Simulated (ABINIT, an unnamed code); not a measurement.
# NaF (Villiaumite): Bethe-Salpeter spectra with ABINIT, part 3 of 3

How far does the k mesh set the exciton binding of NaF (Villiaumite)?

ABINIT 10.8.3.22 (patched build) and the unnamed code; PBEsol and many-body steps on it, plane waves. Known limits of the many-body steps: not at the basis limit; coarse k mesh; bindings not settled in the k mesh.

So far. Step 9 (Dielectric constant by perturbation theory): The field response gives a mean ε∞ of 1.89, which the model screening below takes as its input. Step 11 (Empty states on the mesh, 6×6×6 mesh, 22 bands): On this mesh the gap is 6.258 eV.

## Step 12: Denser, shifted k mesh (6×6×6)

This step: Bethe-Salpeter equation on PBEsol with a scissors shift, plane waves, norm-conserving pseudopotentials.

File run.abi:

```
acell 3*1.0 Angstrom
rprim 
  -0.000000000000 2.320000000000 2.320000000000
  2.320000000000 -0.000000000000 2.320000000000
  2.320000000000 2.320000000000 -0.000000000000
ntypat 2
znucl 11 9
natom 2
typat 1 2
xred 
  0.000000000000 0.000000000000 0.000000000000
  0.500000000000 0.500000000000 0.500000000000
pp_dirpath "pseudos"
pseudos "Na.upf, F.upf"
ecut 38
ngkpt 6 6 6
nshiftk 1
shiftk 0.11 0.21 0.31
kptopt 3
chksymbreak 0
istwfk *1
occopt 1
irdwfk 1
optdriver 99
bs_calctype 1
mbpt_sciss 4.305 eV
bs_loband 6
nband 10
bs_exchange_term 1
bs_coulomb_term 21
bs_coupling 0
bs_algorithm 2
bs_freq_mesh 0 17 0.1 eV
zcut 0.15 eV
ecuteps 3
ecutwfn 19
inclvkb 2
mdf_epsinf 1.89
irdden 1
bs_haydock_niter 300
bs_haydock_tol -0.02 0
indata_prefix "in"
outdata_prefix "out"
tmpdata_prefix "tmp"
```

Run with:

```sh
> abinit run.abi > log
```

Numbers of over 12 decimals in the logs are rounded to 6 here.

The program printed:

```text
.Version 10.8.3.22 of ABINIT. v10.8.2 released Aug 2026.

 Symmetries : space group Fm -3 m (#225); Bravais cF (face-center cubic)
[... echo of the input left out ...]
== DATASET  1 ==================================================================
-   mpi_nproc: 1, omp_nthreads: -1 (-1 if OMP is not activated)

--- !DatasetInfo
iteration_state: {dtset: 1, }
dimensions: {natom: 2, nkpt: 216, mband: 10, nsppol: 1, nspinor: 1, nspden: 1, mpw: 677, }
cutoff_energies: {ecut:  19.0, pawecutdg:  -1.0, }
[...]
0.1000   1.5033   0.0002   1.3562   0.0000   1.4841   0.0001
   0.2000   1.5035   0.0003   1.3562   0.0001   1.4842   0.0003
[...]
0.8000   1.5066   0.0013   1.3572   0.0004   1.4869   0.0011
   0.9000   1.5075   0.0014   1.3575   0.0004   1.4877   0.0012

== END DATASET(S) ==============================================================
================================================================================

 -outvars: echo values of variables after computation  --------
           etotal      0.0000000000E+00
            nband          10
             nkpt         216
          spgroup         225
 [... the other variables as echoed above ...]

 Calculation completed.
```

This step gave:

```yaml
direct_gap_of_the_transition_levels: 10.56 eV
transitions_in_the_window: 1296
coulomb_term_of_one_mesh_cell: 1.232 eV
```

The ε₂ has structure finer than the step of the table below, so its rows give means over 0.5 eV, whole bins alone (the curve runs from 0 to 16.9 eV). Peaks (eV: height): BSE 8.70: 5.82, 14.60: 1.23; no electron-hole interaction 11.80: 0.790, 13.10: 1.05, 15.20: 1.41; Kohn-Sham, no shift 7.50: 0.792, 8.80: 1.06, 10.90: 1.41, 13.70: 1.95.

Mean over the three Cartesian directions of q; broadening 0.15 eV; transition window only. Limits: finite bands, cutoff and mesh; exciton not shown settled in the k mesh. Table of ε₂ by photon energy; means over each step:

| photon energy (eV) | BSE | no electron-hole interaction | Kohn-Sham, no shift |
| --- | --- | --- | --- |
| 0.5 | 6.7e-4 | 2.2e-4 | 7.8e-4 |
| 1.0 | 0.00136 | 5.0e-4 | 0.00159 |
| 1.5 | 0.00208 | 7.7e-4 | 0.00246 |
| 2.0 | 0.00291 | 0.00102 | 0.00343 |
| 2.5 | 0.00380 | 0.00132 | 0.00459 |
| 3.0 | 0.00490 | 0.00164 | 0.00602 |
| 3.5 | 0.00621 | 0.00198 | 0.00784 |
| 4.0 | 0.00784 | 0.00237 | 0.0104 |
| 4.5 | 0.00997 | 0.00280 | 0.0141 |
| 5.0 | 0.0129 | 0.00330 | 0.0207 |
| 5.5 | 0.0170 | 0.00390 | 0.0361 |
| 6.0 | 0.0234 | 0.00461 | 0.137 |
| 6.5 | 0.0341 | 0.00550 | 0.253 |
| 7.0 | 0.0549 | 0.00658 | 0.601 |
| 7.5 | 0.106 | 0.00801 | 0.740 |
| 8.0 | 0.310 | 0.00994 | 0.567 |
| 8.5 | 2.64 | 0.0127 | 0.683 |
| 9.0 | 1.90 | 0.0172 | 0.979 |
| 9.5 | 0.745 | 0.0258 | 0.853 |
| 10.0 | 0.527 | 0.0522 | 0.692 |
| 10.5 | 0.428 | 0.215 | 0.966 |
| 11.0 | 0.702 | 0.334 | 1.28 |
| 11.5 | 0.656 | 0.716 | 0.964 |
| 12.0 | 0.518 | 0.662 | 0.731 |
| 12.5 | 0.714 | 0.579 | 0.823 |
| 13.0 | 0.961 | 0.845 | 0.839 |
| 13.5 | 1.07 | 0.938 | 1.58 |
| 14.0 | 0.957 | 0.787 | 1.56 |
| 14.5 | 1.12 | 0.741 | 0.950 |
| 15.0 | 1.04 | 1.16 | 0.610 |
| 15.5 | 0.819 | 1.17 | 0.374 |
| 16.0 | 0.469 | 0.832 | 0.266 |
| 16.5 | 0.299 | 0.768 | 0.176 |

## Step 13: Empty states on the mesh, 8×8×8 mesh, 22 bands

This step: DFT, PBEsol, plane waves, norm-conserving pseudopotentials.

File run.abi:

```
acell 3*1.0 Angstrom
rprim 
  -0.000000000000 2.320000000000 2.320000000000
  2.320000000000 -0.000000000000 2.320000000000
  2.320000000000 2.320000000000 -0.000000000000
ntypat 2
znucl 11 9
natom 2
typat 1 2
xred 
  0.000000000000 0.000000000000 0.000000000000
  0.500000000000 0.500000000000 0.500000000000
pp_dirpath "pseudos"
pseudos "Na.upf, F.upf"
ecut 38
ngkpt 8 8 8
nshiftk 1
shiftk 0.11 0.21 0.31
kptopt 3
chksymbreak 0
iscf -2
irdden 1
istwfk *1
nband 22
nbdbuf 4
tolwfr 1e-09
nstep 60
prtvol 0
indata_prefix "in"
outdata_prefix "out"
tmpdata_prefix "tmp"
```

Run with:

```sh
> abinit run.abi > log
```

The program printed:

```text
.Version 10.8.3.22 of ABINIT. v10.8.2 released Aug 2026.

 Symmetries : space group Fm -3 m (#225); Bravais cF (face-center cubic)
[... echo of the input left out ...]
== DATASET  1 ==================================================================
-   mpi_nproc: 1, omp_nthreads: -1 (-1 if OMP is not activated)

--- !DatasetInfo
iteration_state: {dtset: 1, }
dimensions: {natom: 2, nkpt: 512, mband: 22, nsppol: 1, nspinor: 1, nspden: 1, mpw: 1904, }
cutoff_energies: {ecut:  38.0, pawecutdg:  -1.0, }
[...]
-1.77368   -0.75345   -0.74656   -0.74655   -0.74513   -0.05538   -0.05469   -0.05466
   0.17408    0.63224    0.64028    0.64069    0.74612    0.82267    0.82687    0.92512
   0.92567    0.92739    1.17920    1.18169    1.18336    1.37594
 prteigrs : prtvol=0 or 1, do not print more k-points.

== END DATASET(S) ==============================================================
================================================================================

 -outvars: echo values of variables after computation  --------
            nband          22
             nkpt         512
          spgroup         225
 [... the other variables as echoed above ...]

 Calculation completed.
```

Numbers from this step:

| Property | Result |
| --- | --- |
| gap | 6.224 eV |
| k of the valence top | 0.0138, 0.0263, 0.0388 |
| k of the conduction bottom | 0.0138, 0.0263, 0.0388 |
| least direct gap | 6.224 eV |
| k points computed | 512 |
| lowest point of the top converged band, above the valence top | 26.72 eV |

On this mesh the gap is 6.224 eV.

## Step 14: Denser, shifted k mesh (8×8×8)

This step: Bethe-Salpeter equation on PBEsol with a scissors shift, plane waves, norm-conserving pseudopotentials.

Changes to run.abi since step 13:

```diff
@@ -20,10 +20,23 @@
 chksymbreak 0
-iscf -2
+istwfk *1
+occopt 1
+irdwfk 1
+optdriver 99
+bs_calctype 1
+mbpt_sciss 4.305 eV
+bs_loband 6
+nband 10
+bs_exchange_term 1
+bs_coulomb_term 21
+bs_coupling 0
+bs_algorithm 2
+bs_freq_mesh 0 17 0.1 eV
+zcut 0.15 eV
+ecuteps 3
+ecutwfn 19
+inclvkb 2
+mdf_epsinf 1.89
 irdden 1
-istwfk *1
-nband 22
-nbdbuf 4
-tolwfr 1e-09
-nstep 60
-prtvol 0
+bs_haydock_niter 300
+bs_haydock_tol -0.02 0
 indata_prefix "in"
```

Run with:

```sh
> abinit run.abi > log
```

The program printed:

```text
.Version 10.8.3.22 of ABINIT. v10.8.2 released Aug 2026.

 Symmetries : space group Fm -3 m (#225); Bravais cF (face-center cubic)
[... echo of the input left out ...]
== DATASET  1 ==================================================================
-   mpi_nproc: 1, omp_nthreads: -1 (-1 if OMP is not activated)

--- !DatasetInfo
iteration_state: {dtset: 1, }
dimensions: {natom: 2, nkpt: 512, mband: 10, nsppol: 1, nspinor: 1, nspden: 1, mpw: 682, }
cutoff_energies: {ecut:  19.0, pawecutdg:  -1.0, }
[...]
0.1000   1.5032   0.0002   1.3561   0.0000   1.4839   0.0001
   0.2000   1.5034   0.0003   1.3562   0.0001   1.4840   0.0003
[...]
0.8000   1.5065   0.0013   1.3572   0.0004   1.4867   0.0011
   0.9000   1.5074   0.0014   1.3575   0.0004   1.4874   0.0012

== END DATASET(S) ==============================================================
================================================================================

 -outvars: echo values of variables after computation  --------
           etotal      0.0000000000E+00
            nband          10
             nkpt         512
          spgroup         225
 [... the other variables as echoed above ...]

 Calculation completed.
```

This step gave:

| Quantity | Value |
| --- | --- |
| direct gap of the transition levels | 10.53 eV |
| transitions in the window | 3072 |
| Coulomb term of one mesh cell | 0.9237 eV |

The ε₂ has structure finer than the step of the table below, so its rows give means over 0.5 eV, whole bins alone (the curve runs from 0 to 16.9 eV). Peaks (eV: height): BSE 8.70: 5.79, 14.50: 1.15; no electron-hole interaction 12.20: 0.827, 13.70: 0.964, 15.20: 1.26; Kohn-Sham, no shift 10.90: 1.26, 13.70: 1.98.

Mean over the three Cartesian directions of q; broadening 0.15 eV; transition window only. Limits: finite bands, cutoff and mesh; exciton not shown settled in the k mesh. ε₂ against photon energy; means over each step:

| photon energy (eV) | BSE | no electron-hole interaction | Kohn-Sham, no shift |
| --- | --- | --- | --- |
| 0.5 | 6.7e-4 | 2.2e-4 | 7.8e-4 |
| 1.0 | 0.00136 | 5.0e-4 | 0.00158 |
| 1.5 | 0.00208 | 7.7e-4 | 0.00246 |
| 2.0 | 0.0029 | 0.00102 | 0.00342 |
| 2.5 | 0.00380 | 0.00132 | 0.00458 |
| 3.0 | 0.00489 | 0.00164 | 0.00602 |
| 3.5 | 0.00621 | 0.00198 | 0.00783 |
| 4.0 | 0.00782 | 0.00236 | 0.0103 |
| 4.5 | 0.00993 | 0.00280 | 0.0141 |
| 5.0 | 0.0128 | 0.00330 | 0.0204 |
| 5.5 | 0.0169 | 0.00390 | 0.0345 |
| 6.0 | 0.0232 | 0.00461 | 0.108 |
| 6.5 | 0.0338 | 0.00550 | 0.337 |
| 7.0 | 0.0542 | 0.00656 | 0.571 |
| 7.5 | 0.103 | 0.00796 | 0.579 |
| 8.0 | 0.294 | 0.00989 | 0.791 |
| 8.5 | 2.49 | 0.0127 | 0.682 |
| 9.0 | 2.23 | 0.0171 | 0.776 |
| 9.5 | 0.482 | 0.0253 | 0.929 |
| 10.0 | 0.528 | 0.0483 | 0.807 |
| 10.5 | 0.688 | 0.172 | 0.961 |
| 11.0 | 0.520 | 0.479 | 1.19 |
| 11.5 | 0.537 | 0.549 | 0.900 |
| 12.0 | 0.708 | 0.685 | 0.890 |
| 12.5 | 0.693 | 0.762 | 0.725 |
| 13.0 | 0.901 | 0.679 | 0.872 |
| 13.5 | 1.07 | 0.861 | 1.57 |
| 14.0 | 0.985 | 0.892 | 1.56 |
| 14.5 | 1.12 | 0.813 | 0.929 |
| 15.0 | 1.01 | 1.10 | 0.607 |
| 15.5 | 0.852 | 1.10 | 0.419 |
| 16.0 | 0.455 | 0.872 | 0.250 |
| 16.5 | 0.294 | 0.833 | 0.154 |

## Step 15: Screening cutoff above the file's

Changes to run.abi since step 14:

```diff
@@ -15,6 +15,6 @@
 ecut 38
-ngkpt 8 8 8
+ngkpt 4 4 4
 nshiftk 1
-shiftk 0.11 0.21 0.31
-kptopt 3
+shiftk 0 0 0
+kptopt 1
 chksymbreak 0
@@ -29,14 +29,11 @@
 bs_exchange_term 1
-bs_coulomb_term 21
+bs_coulomb_term 11
 bs_coupling 0
-bs_algorithm 2
-bs_freq_mesh 0 17 0.1 eV
+bs_algorithm 1
+bs_freq_mesh 0 13 0.1 eV
 zcut 0.15 eV
-ecuteps 3
+ecuteps 13.2
 ecutwfn 19
 inclvkb 2
-mdf_epsinf 1.89
-irdden 1
-bs_haydock_niter 300
-bs_haydock_tol -0.02 0
+irdscr 1
 indata_prefix "in"
```

Run with:

```sh
> abinit run.abi > log
```

The program printed:

```text
.Version 10.8.3.22 of ABINIT. v10.8.2 released Aug 2026.

 Symmetries : space group Fm -3 m (#225); Bravais cF (face-center cubic)
[... echo of the input left out ...]
== DATASET  1 ==================================================================
-   mpi_nproc: 1, omp_nthreads: -1 (-1 if OMP is not activated)

--- !DatasetInfo
iteration_state: {dtset: 1, }
dimensions: {natom: 2, nkpt: 8, mband: 10, nsppol: 1, nspinor: 1, nspden: 1, mpw: 692, }
cutoff_energies: {ecut:  19.0, pawecutdg:  -1.0, }
electrons: {nelect:   1.60000000E+01, charge:   0.00000000E+00, occopt:   1.00000000E+00, tsmear:   1.00000000E-02, }

 Exciton: Calculation of dielectric properties by solving the Bethe-Salpeter equation
 in frequency domain and reciprocal space on a transitions basis set.
 Based on a program developed by L. Reining, V. Olevano, F. Sottile,
 S. Albrecht, and G. Onida. Incorporated in ABINIT by M. Giantomassi.

.Using double precision arithmetic ; gwpc =  8

[... cell and pseudopotentials left out ...]
--------------------------------------------------------------------------------

 ==== K-mesh for the wavefunctions ====
 Number of points in the irreducible wedge :     8
[... list of points left out ...]
 Together with 48 symmetry operations and time-reversal symmetry
 yields    64 points in the full Brillouin Zone.

 ==== Q-mesh for the screening function ====
 Number of points in the irreducible wedge :     8
[... list of points left out ...]
 Together with 48 symmetry operations and time-reversal symmetry
 yields    64 points in the full Brillouin Zone.

 vcoul_init : cutoff-mode = AUXILIARY_FUNCTION
 q-points for optical limit:   1
     1)      0.000010    0.000020    0.000030
 setmesh: FFT mesh size selected  =    18x   18x   18
[...]
average of density, n =  0.094679
 r_s =    1.3611
 omega_plasma =   29.6812 [eV]

. Writing resonant excitonic Hamiltonian on file out_BSR; file size=   0.00 [Gb].
 Direct diagonalization of the resonant excitonic Hamiltonian, Matrix size= 384
. Using LAPACK sequential version.
 Excitonic eigenvalues in eV up to n=   32
   8.30419   8.30863   8.31044   9.78942   9.80153   9.80614  10.34279  10.35596
  10.35752  10.39100  10.40705  10.53886  10.54727  10.55610  10.69637  10.69994
  10.70028  10.71120  10.71295  11.11994  11.12276  11.12578  11.15260  11.15655
  11.16923  11.30216  11.30881  11.30961  11.32171  11.32220  11.32515  11.38648

 First excitonic eigenvalue=    8.30 [eV]
 Last  excitonic eigenvalue=   21.35 [eV]

 GW  direct gap      10.49  0.00 [eV]
 EXC direct gap       8.30  0.00 [eV]
 EXC binding energy   2.18  0.00 [eV]

 Excitonic eigenvalues up to the GW energy gap [eV]
  1 (  8.30  0.00)
  2 (  8.31  0.00)
  3 (  8.31  0.00)
[...]
10 ( 10.39  0.00)
 11 ( 10.41  0.00)

 Macroscopic dielectric function:
 omega [eV] <KS_RPA_nlf>  <GW_RPA_nlf>  <BSE>
   0.0000   1.5079   0.0000   1.3581   0.0000   1.4770   0.0000
   0.1000   1.5080   0.0002   1.3581   0.0001   1.4771   0.0001
   0.2000   1.5081   0.0003   1.3582   0.0001   1.4772   0.0003
[...]
0.8000   1.5114   0.0013   1.3592   0.0004   1.4799   0.0011
   0.9000   1.5123   0.0015   1.3595   0.0005   1.4806   0.0012

 Writing KS-RPA macroscopic dielectric function without local fields to file: out_RPA_NLF_MDF
 Writing GW-RPA macroscopic dielectric function without local fields to file: out_GW_NLF_MDF
 Writing EXC Macroscopic dielectric function to file: out_EXC_MDF

== END DATASET(S) ==============================================================
================================================================================

 -outvars: echo values of variables after computation  --------
           etotal      0.0000000000E+00
            nband          10
             nkpt           8
          spgroup         225
 [... the other variables as echoed above ...]

 Calculation completed.
```

The run ended normally, though the input holds a fault or crude settings.

The fault put into this input: screening cutoff above the file's.

## Step 16: The runs together

| run | mesh | transitions | broadening (eV) | direct gap (eV) | lowest state (eV) | binding (eV) | mesh cell's term (eV) | tallest peak (eV) | height |
| --- | --- | --- | --- | --- | --- | --- | --- | --- | --- |
| excitons | 4×4×4 | 384 | 0.15 | 10.486 | 8.298 | 2.188 | 1.931 | 8.30 | 4.20 |
| triplet (no exchange term) | 4×4×4 | 384 | 0.15 | 10.486 | 8.242 | 2.244 | 1.931 | - | - |
| beyond Tamm-Dancoff | 4×4×4 | 384 | 0.15 | 10.486 | 8.300 | 2.186 | 1.931 | 8.30 | 4.21 |
| RPA with local fields (no direct term) | 4×4×4 | 384 | 0.15 | 10.486 | - | - | - | 12.50 | 2.47 |
| model screening | 4×4×4 | 384 | 0.15 | 10.486 | - | - | 1.847 | 8.40 | 3.93 |
| denser, shifted k mesh (6×6×6) | 6×6×6 | 1296 | 0.15 | 10.564 | - | - | 1.232 | 8.70 | 5.82 |
| denser, shifted k mesh (8×8×8) | 8×8×8 | 3072 | 0.15 | 10.530 | - | - | 0.924 | 8.70 | 5.79 |

## Step 17: Results

| Property | Result |
| --- | --- |
| excitons | lowest state 8.298 eV (not settled in the k mesh) |
| triplet (no exchange term) | lowest state 8.242 eV (not settled in the k mesh) |
| beyond Tamm-Dancoff | lowest state 8.300 eV (not settled in the k mesh) |
| RPA with local fields (no direct term) | tallest peak 12.5 eV |
| model screening | tallest peak 8.4 eV |
| denser, shifted k mesh (6×6×6) | tallest peak 8.7 eV |
| denser, shifted k mesh (8×8×8) | tallest peak 8.7 eV |

What this shows: On the 4×4×4 mesh the lowest exciton lies at 8.298 eV, 2.188 eV below the direct gap; one cell of the mesh carries a screened Coulomb term of 1.93 eV, so this binding is not shown settled. Triplet (no exchange term), against «excitons (4×4×4)»: the lowest state moves by −0.057 eV (keys changed: bs_exchange_term and bs_freq_mesh). Triplets are dark. Beyond Tamm-Dancoff, against «excitons (4×4×4)»: the lowest state stays within 0.01 eV (keys changed: bs_coupling and bs_freq_mesh). RPA with local fields (no direct term), against «excitons (4×4×4)»: the tallest peak goes from 8.30 eV to 12.50 eV (keys changed: bs_coulomb_term, bs_algorithm, bs_haydock_niter and bs_haydock_tol). Model screening, against «excitons (4×4×4)»: the tallest peak goes from 8.30 eV to 8.40 eV (keys changed: bs_coulomb_term, bs_algorithm, irdscr, mdf_epsinf, irdden, bs_haydock_niter and bs_haydock_tol). Denser, shifted k mesh (6×6×6), against «model screening (4×4×4)»: the tallest peak goes from 8.40 eV to 8.70 eV (keys changed: ngkpt, shiftk, kptopt, bs_freq_mesh and ecuteps). Denser, shifted k mesh (8×8×8), against «denser, shifted k mesh (6×6×6)»: the tallest peak stays (keys changed: ngkpt). For «beyond Tamm-Dancoff» the program prints the energy to 0.01 eV alone, so further digits and smaller shifts mean nothing. A rigid shift treats all transitions alike. In the G0W0 table the openings from the upper filled bands to the empty bands at the same k run from +4.30 to +4.73 eV (median +4.73), where the shift is +4.30 eV, so peaks stand off by such differences. Lines within a few meV of each other can be one level split by numerical noise, or distinct levels. Screening is static and electronic alone, and only transitions inside the band window count. The 4×4×4 mesh is coarse for this cell, which bears on the long-range parts of exchange and screening.

[Paths, hosts, dates, memory and timing lines, banners, echoed tables and standing remarks are left out of the program output.]

[Logs are printed without paths, hosts, clocks, repeated set-up lines and the standing remarks that a program may print on its own settings, such as how far it seeks lower states.]

[Runs of the session that timed out or met a known fault of the program may be left out.]

[Hosts, paths, dates, database ids (printed as entryN), source tags and the programs' standing remarks are cut or masked in the printed files.]

[G0W0 gaps are taken among the corrected bands and points alone; a level outside them can change the order at an edge.]

[Where the unnamed code stands beside ABINIT at settings called matched, ABINIT's density can come from a denser mesh and the files from another edition; pairs whose starting gaps differed by over 0.03 eV were left out, so agreement reads better than it is.]
